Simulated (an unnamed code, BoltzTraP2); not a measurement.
**Strain and the band edges of GaP**

What does a small strain do to the gap and valleys of GaP?

Method: DFT LDA, scalar-relativistic, plane waves, PAW, in the unnamed code.

This is a report of a sequence of runs, with most program output left out.

## (1) Set-up

Symmetry: F-43m, No. 216, cubic system. The conventional cell has a = 5.451 Å, b = 5.451 Å, c = 5.451 Å, α = 90.00°, β = 90.00°, γ = 90.00°. Nearest to Ga lie 4 P at 2.36 Å. P has 4 Ga at 2.36 Å nearest. Farther neighbours are not listed.

Structure file:

```cif
data_structure
_symmetry_space_group_name_H-M 'P 1'
_symmetry_Int_Tables_number 1
_cell_length_a 3.8541
_cell_length_b 3.8541
_cell_length_c 3.8541
_cell_angle_alpha 60.000
_cell_angle_beta 60.000
_cell_angle_gamma 60.000
_cell_volume 40.48
loop_
_atom_site_label
_atom_site_type_symbol
_atom_site_fract_x
_atom_site_fract_y
_atom_site_fract_z
_atom_site_occupancy
Ga1 Ga 0.00000 0.00000 0.00000 1
P2 P 0.75000 0.75000 0.75000 1
```

## (2) Run at the given cell

The cell keeps its given size, so that the results do not carry the functional's error in volume. Symmetry or small forces leave the ions in place.

File input.yaml:

```yaml
crystal:
  lattice:
    - [0.0, 2.72525, 2.72525]
    - [2.72525, 0.0, 2.72525]
    - [2.72525, 2.72525, 0.0]
  atoms:
    - { symbol: Ga, position: [0.0, 0.0, 0.0] }
    - { symbol: P, position: [0.75, 0.75, 0.75] }
kpoints:
  mp_grid: { grid: [8, 8, 8] }
hamiltonian:
  xc: lda
scf:
  occupations: { method: gaussian, width: 0.02 }
output:
  forces: true
  stress: true
  eigenvalues: true
  populations: true
```

Run with:

```console
$ dft run input.yaml --threads 4 --pin off --max-ram 9216MiB --backend cpu --events-out ev --progress --plain --runs-dir out
```

It took 0.64 s on 4 threads of Arm Neoverse V2, shared host; peak memory 0.31 GiB; 2 s of CPU time.

This step gave:

```yaml
free_energy: -4433.7540 eV
pressure: -2.749 GPa
energy_per_atom: -2216.8770 eV
volume_per_atom: 20.24 Å³
vbm_k: 0, 0, 0
cbm_k: 0, 0.375, 0.375
gap_on_the_ground_state_mesh: 1.491 eV
direct_gap_on_the_ground_state_mesh: 1.609 eV
```

At this level the gap is 1.49 eV on the k-mesh of the self-consistent run, which can miss the band edges.

## (3) Effective masses

The curvature is taken from levels at small steps around each extremum, in 13 directions and at two step lengths.

input.yaml, the sections that differ from step 2:

```yaml
scf:
  occupations: { method: gaussian, width: 0.01 }
  n_extra_bands: 8
output:
  eigenvalues: true
  eigenstates:
    kpoints:
      - [0.0, 0.42656266, 0.42656266]
      - [0.0, 0.430032556, 0.430032556]
      - [0.003469896, 0.42656266, 0.430032556]
      - [0.003469896, 0.430032556, 0.42656266]
      - [0.002453587, 0.429016247, 0.431469834]
      - [-0.002453587, 0.429016247, 0.42656266]
      - [0.002453587, 0.431469834, 0.429016247]
      - [-0.002453587, 0.42656266, 0.429016247]
      [... 204 more points cut here ...]
checkpoint:
  read: start.run
  write: ck
  compress: false
  write_wavefunctions: false
  write_every: 100000
# crystal, kpoints, hamiltonian: as in step 2
```

Wall time 2.5 s (4 threads); peak memory 0.32 GiB.

This step gave:

- gap: 1.438 eV
- least direct gap at the extrema: 1.609 eV

Principal masses from central differences at 0.008 and 0.03 1/Å; none where several bands meet, where no mass tensor could be fitted or where the gap at the point is too small for a parabola. Band extrema:

```
      band     point  k1      k2      k3  valleys in the zone  degeneracy  E - E_VBM (eV)  direct gap there (eV)  m1 (m_e)  m2 (m_e)  m3 (m_e)  DOS mass of one valley (m_e)  conductivity mass (m_e)  non-parabolicity (1/eV)
conduction  Γ-X 0.85   0  0.4266  0.4266                    6           1           1.438                  4.056     0.224     0.224      1.06                         0.376                    0.304                        -
conduction         L   0       0    -0.5                    4           1             1.5                   2.63     0.129     0.129       1.8                          0.31                    0.186                        -
conduction         Γ   0       0       0                    1           1           1.609                  1.609     0.103     0.103     0.103                         0.103                    0.103                    0.088
   valence         Γ   0       0       0                    1           3               0                  1.609         -         -         -                             -                        -                        -
```

The refined gap is 1.438 eV, 52 meV under the value on the ground-state mesh, which misses an extremum. The valence top is threefold here, which spin–orbit coupling would split.

## (4) Strained cell: uniform, +0.5 %

Uniform scaling of the cell gives the volume potentials and the stiffness against it.

The cell differs from the one that the last finished run ended in (a 3.854 → 3.873 Å, b 3.854 → 3.873 Å, c 3.854 → 3.873 Å).

File input.yaml:

```yaml
crystal:
  lattice:
    - [0.0, 2.73887625, 2.73887625]
    - [2.73887625, 0.0, 2.73887625]
    - [2.73887625, 2.73887625, 0.0]
  atoms:
    - { symbol: Ga, position: [0.0, 0.0, 0.0] }
    - { symbol: P, position: [0.75, 0.75, 0.75] }
kpoints:
  mp_grid: { grid: [8, 8, 8] }
hamiltonian:
  xc: lda
scf:
  occupations: { method: gaussian, width: 0.01 }
  n_extra_bands: 8
output:
  forces: true
  stress: true
  eigenvalues: true
  eigenstates:
    kpoints:
      - [0.0, 0.42656266, 0.42656266]
      - [0.42656266, 0.0, 0.42656266]
      - [0.42656266, 0.42656266, 0.0]
      - [0.0, 0.5, 0.0]
      - [0.5, 0.0, 0.0]
      - [0.0, 0.0, 0.5]
      - [0.5, 0.5, 0.5]
      - [0.0, 0.0, 0.0]
      - [0.0, 0.0, 0.0]
  write_potential: true
  volumetric_format: npy
```

Run time: 0.86 s. Hardware: 4 threads; peak memory 0.31 GiB.

From the run's Fermi level; bands 1 to 9 are filled. Levels at the listed points:

```
    k1      k2      k3  band 7 (eV)  band 8 (eV)  band 9 (eV)  band 10 (eV)  band 11 (eV)  band 12 (eV)
     0  0.4266  0.4266       -7.066       -3.294       -3.294        0.7354         1.266         8.867
0.4266       0  0.4266       -7.066       -3.294       -3.294        0.7354         1.266         8.867
0.4266  0.4266       0       -7.066       -3.294       -3.294        0.7354         1.266         8.867
     0     0.5       0       -7.358       -1.835       -1.835        0.7271           3.9           3.9
   0.5       0       0       -7.358       -1.835       -1.835        0.7271           3.9           3.9
     0       0     0.5       -7.358       -1.835       -1.835        0.7271           3.9           3.9
   0.5     0.5     0.5       -7.358       -1.835       -1.835        0.7271           3.9           3.9
     0       0       0      -0.7271      -0.7271      -0.7271        0.7589         3.062         3.062
     0       0       0      -0.7271      -0.7271      -0.7271        0.7589         3.062         3.062
```

The pressure is -3.87 GPa.

The run ends at a pressure of -3.87 GPa.

## (5) Strained cell: uniform, -0.5 %

The same strain reversed: the difference of the two runs gives the linear term.

The cell differs from the one that the last finished run ended in (a 3.873 → 3.835 Å, b 3.873 → 3.835 Å, c 3.873 → 3.835 Å).

Changes to input.yaml since step 4:

```diff
@@ -2,5 +2,5 @@
   lattice:
-    - [0.0, 2.73887625, 2.73887625]
-    - [2.73887625, 0.0, 2.73887625]
-    - [2.73887625, 2.73887625, 0.0]
+    - [0.0, 2.71162375, 2.71162375]
+    - [2.71162375, 0.0, 2.71162375]
+    - [2.71162375, 2.71162375, 0.0]
   atoms:
```

It took 0.87 s on 4 threads; peak memory 0.31 GiB; 2.8 s of CPU time.

From the run's Fermi level; bands 1 to 9 are filled. Levels at the listed points:

```
    k1      k2      k3  band 7 (eV)  band 8 (eV)  band 9 (eV)  band 10 (eV)  band 11 (eV)  band 12 (eV)
     0  0.4266  0.4266       -7.184       -3.402       -3.402        0.6795          1.23         9.042
0.4266       0  0.4266       -7.184       -3.402       -3.402        0.6795          1.23         9.042
0.4266  0.4266       0       -7.184       -3.402       -3.402        0.6795          1.23         9.042
     0     0.5       0       -7.535       -1.886       -1.886        0.8127         3.887         3.887
   0.5       0       0       -7.535       -1.886       -1.886        0.8127         3.887         3.887
     0       0     0.5       -7.535       -1.886       -1.886        0.8127         3.887         3.887
   0.5     0.5     0.5       -7.535       -1.886       -1.886        0.8127         3.887         3.887
     0       0       0      -0.7336      -0.7336      -0.7336        0.9996         3.049         3.049
     0       0       0      -0.7336      -0.7336      -0.7336        0.9996         3.049         3.049
```

The pressure is -1.54 GPa.

The run ends at a pressure of -1.54 GPa.

## (6) Strained cell: along z, +0.5 %

A stretch along z lowers the symmetry: it can split degenerate edges and shift valleys on the z axis against those on x and y.

The cell differs from the one that the last finished run ended in (a 3.835 → 3.864 Å, b 3.835 → 3.864 Å, c 3.835 → 3.854 Å).

Changes to input.yaml since step 5:

```diff
@@ -2,5 +2,5 @@
   lattice:
-    - [0.0, 2.71162375, 2.71162375]
-    - [2.71162375, 0.0, 2.71162375]
-    - [2.71162375, 2.71162375, 0.0]
+    - [0.0, 2.72525, 2.73887625]
+    - [2.72525, 0.0, 2.73887625]
+    - [2.72525, 2.72525, 0.0]
   atoms:
```

The job ended after 1.3 s (4 threads; peak memory 0.34 GiB; 4.7 s of CPU time).

From the run's Fermi level; bands 1 to 9 are filled. Levels at the listed points:

```
    k1      k2      k3  band 7 (eV)  band 8 (eV)  band 9 (eV)  band 10 (eV)  band 11 (eV)  band 12 (eV)
     0  0.4266  0.4266       -7.111        -3.36       -3.356        0.6859         1.227         8.862
0.4266       0  0.4266       -7.111        -3.36       -3.356        0.6859         1.227         8.862
0.4266  0.4266       0       -7.144       -3.325       -3.325        0.7289          1.26         8.911
     0     0.5       0       -7.433       -1.889       -1.848        0.7378         3.861         3.898
   0.5       0       0       -7.433       -1.889       -1.848        0.7378         3.861         3.898
     0       0     0.5       -7.433       -1.889       -1.848        0.7378         3.861         3.898
   0.5     0.5     0.5       -7.433       -1.889       -1.848        0.7378         3.861         3.898
     0       0       0      -0.7654      -0.7369      -0.7369        0.8212         3.038         3.038
     0       0       0      -0.7654      -0.7369      -0.7369        0.8212         3.038         3.038
```

The run ends at a pressure of -3.13 GPa.

## (7) Strained cell: along z, -0.5 %

The opposite sign, so that central differences cancel the even orders.

The cell differs from the one that the last finished run ended in (a 3.864 → 3.844 Å, b 3.864 → 3.844 Å, γ 59.8 → 60.2°).

Changes to input.yaml since step 6:

```diff
@@ -2,4 +2,4 @@
   lattice:
-    - [0.0, 2.72525, 2.73887625]
-    - [2.72525, 0.0, 2.73887625]
+    - [0.0, 2.72525, 2.71162375]
+    - [2.72525, 0.0, 2.71162375]
     - [2.72525, 2.72525, 0.0]
```

Run time: 1.4 s. Hardware: 4 threads; peak memory 0.34 GiB; 4.7 s of CPU time.

From the run's Fermi level; bands 1 to 9 are filled. Levels at the listed points:

```
    k1      k2      k3  band 7 (eV)  band 8 (eV)  band 9 (eV)  band 10 (eV)  band 11 (eV)  band 12 (eV)
     0  0.4266  0.4266        -7.16       -3.361       -3.357        0.7087          1.25         8.935
0.4266       0  0.4266        -7.16       -3.361       -3.357        0.7087          1.25         8.935
0.4266  0.4266       0       -7.126       -3.393       -3.393        0.6651         1.216         8.976
     0     0.5       0        -7.48       -1.894       -1.852        0.7789         3.868         3.907
   0.5       0       0        -7.48       -1.894       -1.852        0.7789         3.868         3.907
     0       0     0.5        -7.48       -1.894       -1.852        0.7789         3.868         3.907
   0.5     0.5     0.5        -7.48       -1.894       -1.852        0.7789         3.868         3.907
     0       0       0      -0.7453      -0.7453       -0.717        0.9141         3.042         3.053
     0       0       0      -0.7453      -0.7453       -0.717        0.9141         3.042         3.053
```

The run ends at a pressure of -2.36 GPa.

## (8) Strained cell: shear along [111], +0.5 %

A shear along [111] gives the trigonal potential and C44. The ions follow it, since the sublattices can shift against each other.

The cell differs from the one that the last finished run ended in (a 3.844 → 3.873 Å, b 3.844 → 3.873 Å, c 3.854 → 3.873 Å, α 59.9 → 59.3°, β 59.9 → 59.3°, γ 60.2 → 59.3°).

Changes to input.yaml since step 7:

```diff
@@ -2,5 +2,5 @@
   lattice:
-    - [0.0, 2.72525, 2.71162375]
-    - [2.72525, 0.0, 2.71162375]
-    - [2.72525, 2.72525, 0.0]
+    - [0.0272525, 2.73887625, 2.73887625]
+    - [2.73887625, 0.0272525, 2.73887625]
+    - [2.73887625, 2.73887625, 0.0272525]
   atoms:
@@ -32 +32,5 @@
   volumetric_format: npy
+relax:
+  adjacent_minimum: "off"
+  f_tol: 0.002
+  max_steps: 30
```

The job ended after 4.1 s (4 threads; peak memory 0.37 GiB; 15 s of CPU time).

From the run's Fermi level; bands 1 to 9 are filled. Levels at the listed points:

```
    k1      k2      k3  band 7 (eV)  band 8 (eV)  band 9 (eV)  band 10 (eV)  band 11 (eV)  band 12 (eV)
     0  0.4266  0.4266       -7.138       -3.419       -3.302        0.6838         1.247          8.92
0.4266       0  0.4266       -7.138       -3.419       -3.302        0.6838         1.247          8.92
0.4266  0.4266       0       -7.138       -3.419       -3.302        0.6838         1.247          8.92
     0     0.5       0       -7.451       -1.926       -1.868        0.7063         3.821         3.895
   0.5       0       0       -7.451       -1.926       -1.868        0.7063         3.821         3.895
     0       0     0.5       -7.451       -1.926       -1.868        0.7063         3.821         3.895
   0.5     0.5     0.5       -7.484         -1.8         -1.8        0.9044         3.954         3.954
     0       0       0      -0.8186      -0.7063      -0.7063        0.8538         2.938         3.103
     0       0       0      -0.8186      -0.7063      -0.7063        0.8538         2.938         3.103
```

The relaxation ends 0.3 meV an atom lower, with a largest force component of 3.3e-4 eV/Å.

## (9) Strained cell: shear along [111], -0.5 %

The cell differs from the one that the last finished run ended in (a 3.873 → 3.835 Å, b 3.873 → 3.835 Å, c 3.873 → 3.835 Å, α 59.3 → 60.7°, β 59.3 → 60.7°, γ 59.3 → 60.7°).

Changes to input.yaml since step 8:

```diff
@@ -2,5 +2,5 @@
   lattice:
-    - [0.0272525, 2.73887625, 2.73887625]
-    - [2.73887625, 0.0272525, 2.73887625]
-    - [2.73887625, 2.73887625, 0.0272525]
+    - [-0.0272525, 2.71162375, 2.71162375]
+    - [2.71162375, -0.0272525, 2.71162375]
+    - [2.71162375, 2.71162375, -0.0272525]
   atoms:
```

It took 3.9 s on 4 threads; peak memory 0.37 GiB.

From the run's Fermi level; bands 1 to 9 are filled. Levels at the listed points:

```
    k1      k2      k3  band 7 (eV)  band 8 (eV)  band 9 (eV)  band 10 (eV)  band 11 (eV)  band 12 (eV)
     0  0.4266  0.4266       -7.106       -3.388       -3.269        0.7154         1.279         8.935
0.4266       0  0.4266       -7.106       -3.388       -3.269        0.7154         1.279         8.935
0.4266  0.4266       0       -7.106       -3.388       -3.269        0.7154         1.279         8.935
     0     0.5       0       -7.436       -1.845       -1.788         0.837         3.901         3.976
   0.5       0       0       -7.436       -1.845       -1.788         0.837         3.901         3.976
     0       0     0.5       -7.436       -1.845       -1.788         0.837         3.901         3.976
   0.5     0.5     0.5       -7.401       -1.914       -1.914        0.6406         3.839         3.839
     0       0       0      -0.7473      -0.7473      -0.6406        0.8871         3.017         3.017
     0       0       0      -0.7473      -0.7473      -0.6406        0.8871         3.017         3.017
```

The relaxation ends 0.4 meV an atom lower, with a largest force component of 4.0e-4 eV/Å.

[end of part 1 of 2]

[Launcher and loader lines and one remark on files are left out of these logs.]

[Logs are printed without paths, hosts, clocks, repeated set-up lines and the standing remarks that a program may print on its own settings, such as how far it seeks lower states.]

[Hosts, paths, dates, database ids (printed as entryN), source tags and the programs' standing remarks are cut or masked in the printed files.]
